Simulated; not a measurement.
The vibrational modes at Γ computed for LiPb (Pm-3m), space group Pm-3m.

Level of theory: DFT PBEsol, scalar-relativistic, plane waves, PseudoDojo norm-conserving pseudopotentials. Settings: cutoff 1006.82 eV, 12×12×12 k-mesh, Methfessel-Paxton occupations, smearing width 0.15 eV. With no gap, or one that is small against the smearing, the frequencies hang on the k mesh and the smearing, most of all near Kohn anomalies. The phonon runs are without spin polarisation, although the cell has an odd electron count. Spin-orbit coupling is left out, which can matter for the heavy elements here.

The database entry behind the starting cell is an old determination (1941), so it need not match the best structure at ambient conditions.

Patterns of degenerate modes are one choice out of their space. Modes at Γ, with each element's share of the kinetic energy:

| mode | frequency (cm⁻¹) | symmetry | Li % | Pb % |
| --- | --- | --- | --- | --- |
| 1 | 0.0 | acoustic | 3 | 97 |
| 2 | 0.0 | acoustic | 3 | 97 |
| 3 | 0.0 | acoustic | 3 | 97 |
| 4 | 257.1 | T1u | 97 | 3 |
| 5 | 257.1 | T1u | 97 | 3 |
| 6 | 257.1 | T1u | 97 | 3 |

Displacements in mode 5 (257.1 cm⁻¹), the largest set to 1:
```
Li1  0.00  1.00  0.00
Pb2  0.00 -0.03  0.00
```

Q: What are the main numbers here, and why do they look so?

2 atoms give 6 modes, of which three are translations at zero and 3 are optical. In the optical mode the centre of mass rests, so Li takes the share M(Pb)/(M(Li) + M(Pb)) = 97 % of the kinetic energy. The highest mode in this list at Γ, 257.1 cm⁻¹, is mostly motion of Li (97 % of the kinetic energy).

The run (DFPT phonons, PBEsol, LiPb, 2 atoms, k-mesh 12×12×12, cutoff 1006.8 eV) took 17 s on 4 threads of Arm Neoverse V2, shared host.

[Logs are printed without paths, hosts, clocks, repeated set-up lines and the standing remarks that a program may print on its own settings, such as how far it seeks lower states.]

[Hosts, paths, dates, database ids (printed as entryN), source tags and the programs' standing remarks are cut or masked in the printed files.]
